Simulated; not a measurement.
# V_Cu in AlCuCl4 (P-42c), charge +1, part 2 of 2

One charge state (+1) of a vacancy in AlCuCl4 (P-42c), run in a cell of 48 host atoms with 1 Cu taken out.

Plane-wave PAW DFT, PBEsol; relaxation and single points of a defect supercell at fixed charge in a uniform background.

So far: The starting structure; Relaxing the atoms, PBEsol.

**3. Single point on the relaxed structure**

Level of this step: plane-wave PAW DFT, PBEsol; single point of a charged defect supercell on the structure relaxed with PBEsol.

This run also reports how far each state near the gap is spread, and the spin density at the nuclei.

The input, qp1_M2.point/input.yaml:

```yaml
crystal:
  checkpoint: "../qp1_M2.relax_smeared.run"
  host: checkpoint
total_charge: 1
basis:
  ecutwfc: 420
  xc_grid: 2
hamiltonian:
  xc: pbesol
kpoints:
  mp_grid: { grid: [1, 1, 1] }
magnetization:
  spin_polarized: true
  initial_magnetization: 2
  spin_locking: { lock_magnetization: hard }
scf:
  occupations: { method: fermi_dirac, width: 0.01 }
  max_iter: 100
output:
  forces: true
  eigenvalues: true
  charged_corrections:
    epsilon: [3.12, 3.12, 3.28]
    static_epsilon: [4.27, 4.27, 5.45]
    defect_position: [0.25, 0.75, 0.5]
  eigenstates: { localisation: true }
  populations: true
  efg: {}
checkpoint:
  read: "../qp1_M2.relax_smeared.run"
  write: "../qp1_M2.point.run"
  compress: false
  write_wavefunctions: false
  write_every: 100000
```

On the command line:

```bash
> dft run input.yaml --threads 4 --pin off --max-ram 6594MiB --backend cpu --events-out ev --progress --plain --runs-dir out
```

Numbers of over 12 decimals in the logs are rounded to 6 here.

The log of the run:

```text
[...]
crystal.checkpoint: the structure is that of <dir>, a `relax` run, at its step 5: its result, under pbesol at a charge of 1 e; 47 atoms read, 0 with a starting moment; crystal.structure_sha256 for this input is
[...]
Crystal: 47 atoms, lattice volume = 1158.261 Å³
Basis set: ecut = 420 eV, 22517 PW (Γ), exchange–correlation on 180×180×180 points (8 copies of the dense FFT grid, shifted against one another)
Bands: 238, of which v1, the nominal top of the filled ones, is band 190 counted from 1 (189 counted from 0)
Symmetry: 1 space group operations
[...]
k-points: 1
[...]
Stability of the state it starts from, as read at its close in the collinear treatment: not read negative (Ritz values of 1 − χ₀K, real part plus size of imaginary part, from 0.98 to 1.4, by its mixing steps under no symmetry); [...]
Starting moments: Σ|m| = 2 μB on 47 of 47 sites; this step starts from the density that it was given
[...]
SCF iter   1: F=—  HF=-84320.806175 eV  |F-HF|=—  |Δ(HF+E_count)|=         —  Δρ=6.90e-7 (↑1.97e-7 ↓6.90e-7)  dr2=8.07e-9  dr2_m=1.46e-9  M=2.000 μB ∫|m|=2.099 μB  β_m=0.30  ethr=6.73e-12  ⟨swp⟩=3.0  Hψ=1174  notcnv=0
[...]
spin=Collinear: Kerker preconditioning applied to the charge; magnetization (m = ρ↑ − ρ↓) channel mixes plain (no charge-response kernel on spin).
SCF iter   2: F=—  HF=-84320.806175 eV  |F-HF|=—  |Δ(HF+E_count)|=   6.14e-9  Δρ=7.73e-6 (↑2.55e-7 ↓7.73e-6)  dr2=8.41e-7  dr2_m=1.51e-7  M=2.000 μB ∫|m|=2.099 μB  β_m=0.17  ethr=2.12e-12  ⟨swp⟩=3.0  Hψ=874  notcnv=0  recentre
[...]
SCF iter   5: F=-84320.806175 eV  HF=-84320.806175 eV  |F-HF|=1.11e-9  |Δ(HF+E_count)|=  1.75e-10  Δρ=1.83e-7 (↑9.39e-8 ↓1.83e-7)  dr2=2.13e-9  dr2_m=7.62e-11  M=2.000 μB ∫|m|=2.099 μB  ethr=2.12e-12  ⟨swp⟩=2.0  Hψ=865  notcnv=0
SCF 1 converged in 5 iterations: F = -84320.806175 eV  dr2 = 2.13e-9
[...]
SCF converged after 5 iterations
[...]
Magnetization: 2.0000 μB (191.0000 up, 189.0000 down)
Absolute magnetization: 2.0839 μB (∫|ρ↑−ρ↓|, with the PAW one-centre terms)
[...]
Per-site moments (μB) at R_I (Å): [(-0.000364737, 0.891932), (-0.000232906, 0.860779), (-0.00036578, 0.891959), [... 44 left out ...]
Free energy (F): -84320.806175 eV
[...]
Internal energy: -84320.786570 eV  (E = F + TS)
E sigma→0 (E₀):  -84320.796372 eV
Entropy (-TS):   -0.019606 eV (-0.417 meV/atom)
Fermi energy:    2.619558 (↑ 4.206740, ↓ 2.619558) eV
[...]
--- Forces (eV/Å), atoms counted from 1 ---
  atom   1  Al    -0.00368774    -0.00149469    -0.00118004
  atom   2  Al     0.00068960    -0.00397986    -0.00157942
  [... 1 atom left out ...]
  atom   4  Al     0.00087854     0.00361586     0.00011858
  atom   5  Al    -0.00275871     0.00072432     0.00155783
  atom   6  Al     0.00361249    -0.00029611     0.00026008
  [... 18 atoms left out ...]
  atom  25  Cl     0.00061916     0.00193097     0.00042532
  [... 1 atom left out ...]
  atom  27  Cl    -0.00082087    -0.00015148    -0.00214721
  atom  28  Cl     0.00081828     0.00020085     0.00268509
  atom  29  Cl     0.00052211     0.00000893    -0.00020814
  [... 3 atoms left out ...]
  atom  33  Cl     0.00054819     0.00020477     0.00090509
  [... 11 atoms left out ...]
  atom  45  Cl    -0.00118096    -0.00114726     0.00000018
  [... 2 atoms left out ...]
  max |Σ_I F_I| component: 1.66e-5 eV/Å
--- PAW observables at the nuclei: V_zz in 10²¹ V/m², potentials from the cell's mean, atoms counted from 1 ---
  [... 2 lines on atoms farther from the defect left out ...]
  atom   2  Al V_zz =    -2.017485   η = 0.0715   by run symmetry: allowed
            electrostatic potential = -1223.373291 V   contact ρ = 10040.187239 e/Å³   contact ρ_s (e/Å³): all electrons -0.017411, valence -0.017515
  [... 2 lines on atoms farther from the defect left out ...]
  atom   4  Al V_zz =    -2.016972   η = 0.0741   by run symmetry: allowed
[...]
atom   5  Al V_zz =    -2.013678   η = 0.0734   by run symmetry: allowed
[...]
atom   6  Al V_zz =    -2.012705   η = 0.0743   by run symmetry: allowed
[...]
atom  25  Cl V_zz =   +13.572325   η = 0.0669   by run symmetry: allowed
[...]
atom  27  Cl V_zz =   -12.090916   η = 0.9587   by run symmetry: allowed
[...]
atom  28  Cl V_zz =   -12.098142   η = 0.9583   by run symmetry: allowed
[...]
atom  29  Cl V_zz =   +13.568004   η = 0.0667   by run symmetry: allowed
[...]
atom  33  Cl V_zz =   +13.567552   η = 0.0666   by run symmetry: allowed
[...]
atom  45  Cl V_zz =   +13.569705   η = 0.0671   by run symmetry: allowed
[...]
F Makov-Payne    = n/a  (the rows are of the electrons' constant alone; dft place-levels tells what screens the charge)
[...]
--- Band table (eV) ---
[...]
--- Löwdin populations: 47 sites ---
  site symbol       q [e]    m [muB]
     0     Al      2.1242    -0.0023
     1     Al      2.1302    -0.0021
  [... 1 atom left out ...]
     3     Al      2.1301    -0.0021
     4     Al      2.1299    -0.0021
     5     Al      2.1299    -0.0021
  [... 18 atoms left out ...]
    24     Cl      7.2882     0.0049
  [... 1 atom left out ...]
    26     Cl      7.2733     0.0265
    27     Cl      7.2733     0.0265
    28     Cl      7.2883     0.0050
  [... 3 atoms left out ...]
    32     Cl      7.2883     0.0050
  [... 11 atoms left out ...]
    44     Cl      7.2882     0.0049
  [... 2 atoms left out ...]
  spilling = 0.006958 (of n_electrons = 380.000000)
```

Elapsed: 20 s, on 4 threads of Arm Neoverse V2, shared host; peak memory 2 GiB; 77 s of CPU time.

From eigenstates.tsv, first k-point; energies on the run's zero. The participation number counts the atoms that a state is spread over, of 47; bands count from 0.

```
spin  band  energy (eV)  occupation  participation  largest share on  share
down   184        2.530        1.00            8.6              Cu14   0.25
down   185        2.560        1.00            2.9              Cu12   0.56
down   186        2.598        0.89            3.5              Cu12   0.50
down   187        2.600        0.87            3.4              Cu12   0.51
down   188        2.607        0.78            8.3              Cu14   0.23
down   189        2.621        0.46            7.4              Cu11   0.19
down   190        2.724        0.00           13.9              Cu15   0.11
down   191        5.973        0.00           42.4              Cu14   0.04
down   192        7.118        0.00           22.6              Cu14   0.11
down   193        7.277        0.00           26.1              Cu10   0.07
down   194        7.434        0.00           34.2               Al8   0.07
  up   185        2.359        1.00           10.2              Cu15   0.20
  up   186        2.385        1.00            9.9              Cu12   0.21
  up   187        2.389        1.00            9.2              Cu12   0.24
  up   188        2.424        1.00            9.9              Cu12   0.21
  up   189        2.447        1.00            5.7               Cu9   0.28
  up   190        2.451        1.00            5.9               Cu9   0.27
  up   191        5.957        0.00           42.3              Cu14   0.04
  up   192        7.091        0.00           22.5              Cu14   0.11
  up   193        7.253        0.00           25.7              Cu10   0.07
  up   194        7.424        0.00           34.5               Al8   0.07
  up   195        7.425        0.00           34.3               Al3   0.07
```

Valence electrons by atom (Löwdin), nearest atoms first, with the excess over far atoms of the same element, which can also hold differences between inequivalent host sites (the log counts sites from 0):

```
atom  distance from the centre (Å)  electrons  excess
Cl45                          2.37      7.288   0.016
Cl29                          2.37      7.288   0.016
Cl33                          2.37      7.288   0.016
Cl25                          2.38      7.288   0.016
 Al6                          3.61      2.130   0.006
 Al4                          3.62      2.130   0.006
 Al5                          3.62      2.130   0.006
 Al2                          3.63      2.130   0.006
```

The largest moments in the atoms' spheres: Cu12 0.22, Cu11 0.22, Cu10 0.22, Cu15 0.22, Cu13 0.22, Cu9 0.17 μB.

Contact couplings A = (2/3) μ0 ge μB gN μN ρs / (2S h), for each element's most abundant magnetic isotope:

```
atom  isotope  distance from the centre (Å)  contact spin density (e/Å³)  A (MHz)
Cu12     63Cu                          7.32                       -0.290    -25.5
Cu13     63Cu                          5.41                       -0.276    -24.3
Cu15     63Cu                          5.41                       -0.276    -24.3
Cu11     63Cu                          4.81                       -0.257    -22.6
Cu10     63Cu                          4.83                       -0.257    -22.6
 Cu9     63Cu                          7.32                       -0.225    -19.8
Cu14     63Cu                          7.65                       -0.225    -19.8
 Al8     27Al                          6.52                      -0.0239     -2.1
 Al7     27Al                          6.51                      -0.0239     -2.1
 Al3     27Al                          6.51                      -0.0238     -2.1
```

From the caveats of place-levels on the PBEsol run of this state at the zone centre alone, each cut to its opening words:

- charge +1 (2 μB): how wide its charge is, is not read beside other atoms or cores, and a band state would take no correction
- charge +1 (2 μB): its only k-point is the zone centre, where a defect's energies can be off by tenths of an eV or more
- charge +1 (2 μB): a band-filling correction moves a carrier to the host's band edge, which changes its energy by -0.530 eV
- charge +1 (2 μB): its alignment with the host at atomic sites is doubtful: the mean over the far sites moves by +0.0803 eV from their farther parts to their nearer, more than [...]
- charge +1 (2 μB): flagged: stability check not made

**4. Results**

| Quantity | Value |
| --- | --- |
| charge | +1 |
| total moment | 2.00 μB, locked in the input |
| energy gained in the first finished relaxation of this state as set up | 1.41 eV, from the randomly displaced start |
| largest displacement from the ideal sites | 0.16 Å |
| atoms nearest to the centre | Cl 2.37, Cl 2.37, Cl 2.37, Cl 2.38, Al 3.61, Al 3.62, Al 3.62, Al 3.63 Å |
| states at the filling edge | filled in part |
| largest moment in an atom's sphere | 0.22 μB on Cu12; 4 others come within a tenth of that |

In words: At charge +1 the cell relaxes by 1.41 eV from its start (a figure that depends in part on that start) in its first finished relaxation; after the last one (PBEsol) atoms stand up to 0.16 Å from the ideal sites. place-levels (PBEsol) holds charge +1 at 2 μB (lowest) and 0 μB (0.06 eV over the lowest), and puts (+1/0) at 0.00 eV (with band filling) above the valence top, with a gap of 2.59 eV. The energy fell by 1.406 eV from the randomly displaced start; against the sites as typed, Cl18 ends farthest off, by 0.16 Å, once the mean shift is taken out. Under PBEsol at the zone centre alone, some levels at the filling edge are filled in part, under a smearing of 0.01 eV. Under PBEsol at the zone centre alone, the place-levels run that reads this state adds a band-filling term of -0.53 eV, which it does where it finds carriers beyond a band edge of the host. Under PBEsol the spin or a carrier reads as spread out; as far as it is, those hyperfine couplings shrink as the cell grows and aren't those of a centre alone. Fixed occupations did not converge here, and a width of 0.01 eV did. Keep in mind: sampling at the zone centre alone can move energies of charged and open-shell states by tenths of an eV or more in cells of this size; PBEsol makes the gap too small and tends to spread out bound carriers.

[Logs are printed without paths, hosts, clocks, repeated set-up lines and the standing remarks that a program may print on its own settings, such as how far it seeks lower states.]

[Hosts, paths, dates, database ids (printed as entryN), source tags and the programs' standing remarks are cut or masked in the printed files.]

[A defect's name tells the site on which it was built; relaxed atoms can leave that site.]

[For some hosts the program warned that the k-mesh of the response run may be too coarse for force constants and the static dielectric constant; such warnings are not shown here.]
